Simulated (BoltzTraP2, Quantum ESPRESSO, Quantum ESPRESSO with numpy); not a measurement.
## NiO: Seebeck coefficient, 900 K against p-type doping, fitted and tested on a withheld row

System: NiO, 1 Ni and 1 O in the cell, space group Fm-3m. Cell as run: a = 2.950, b = 2.950, c = 2.950 Å, angles 60.0, 60.0, 60.0°, 2 atoms. From the study “Band extrema and thermoelectric coefficients of NiO”.

Method: DFT PBE+U, scalar-relativistic, plane waves, PseudoDojo norm-conserving pseudopotentials (Quantum ESPRESSO 7.5). Settings shared by all rows: cutoff 98 Ry. Semilocal functionals usually give gaps that are too small, and light masses that are too light along with them.

Boltzmann transport in rigid bands with a constant relaxation time, without phonon drag. Mean of the diagonal.

Computed values, one withheld:

| p-type doping (cm⁻³) | Seebeck coefficient, 900 K (μV/K) |
| --- | --- |
| 1.000e17 | 1029.5 |
| 1.000e18 | 831.1 |
| 3.000e18 | 736.4 |
| 1.000e19 | 632.7 |
| 3.000e19 | ? |
| 1.000e20 | 434.7 |
| 3.000e20 | 340.9 |
| 1.000e21 | 240.0 |

Fit the rows given and predict the Seebeck coefficient, 900 K at p-type doping = 3.000e19 cm⁻³.

**Law.** For a non-degenerate semiconductor the Seebeck coefficient moves by (k/e) ln 10 = 198 μV/K for each decade of carriers, a straight line in log10 n. Only rows with |S| over 200 μV/K (a picked bound, near the onset of degeneracy) and past any maximum of |S| are used. In symbols, S = c0 + c1 log10 n, with Seebeck coefficient, 900 K in μV/K.

**Fit.** Least squares on 7 rows: the means are 19.1363 for log10 n and 606.471 for the value; the sums about the means are Sxx = 12.325 and Sxy = -2435.6. So c1 = Sxy/Sxx = -197.614 and c0 = 606.471 − c1 × 19.1363 = 4388.07.

| p-type doping (cm⁻³) | log10 n | computed | fit | computed − fit |
| --- | --- | --- | --- | --- |
| 1.000e17 | 17 | 1029.5 | 1028.63 | 0.87 |
| 1.000e18 | 18 | 831.1 | 831.02 | 0.08 |
| 3.000e18 | 18.477 | 736.4 | 736.76 | -0.36 |
| 1.000e19 | 19 | 632.7 | 633.40 | -0.70 |
| 1.000e20 | 20 | 434.7 | 435.79 | -1.09 |
| 3.000e20 | 20.477 | 340.9 | 341.53 | -0.63 |
| 1.000e21 | 21 | 240.0 | 238.18 | 1.82 |

The slope is -198 μV/K a decade, 100 % of the non-degenerate 198.

**Prediction.** At p-type doping = 3.000e19 cm⁻³, log10 n = 19.477, so the law predicts 539.14 μV/K. The computed value is 538.1 μV/K, 1.04 below the prediction (0.2 % of it). The row lies between fitted rows, so this is an interpolation. The miss is about equal to the rms residual of the fit, 0.95.

Wall times in the study that this comes from, which may hold more runs than are used here (Quantum ESPRESSO's pw.x, PBE+U, spin-polarised, NiO, 2 atoms, cutoff 98 Ry), all on 8 MPI ranks of Intel Xeon 6975P-C (Granite Rapids), shared host:

| run | k-mesh | dense mesh | wall time |
| --- | --- | --- | --- |
| SCF | 8×8×8 | – | 3.7 s |
| SCF | 12×12×12 | – | 7.8 s |
| states at fixed density | 24×24×24 | 24×24×24 | 16 s |
| bands at fixed density | – | – | 5.2 s |

Each time is that of one step. Some steps read the files of earlier runs, which need not all be listed here.

[Hosts, paths, dates, database ids (printed as entryN), source tags and the programs' standing remarks are cut or masked in the printed files.]
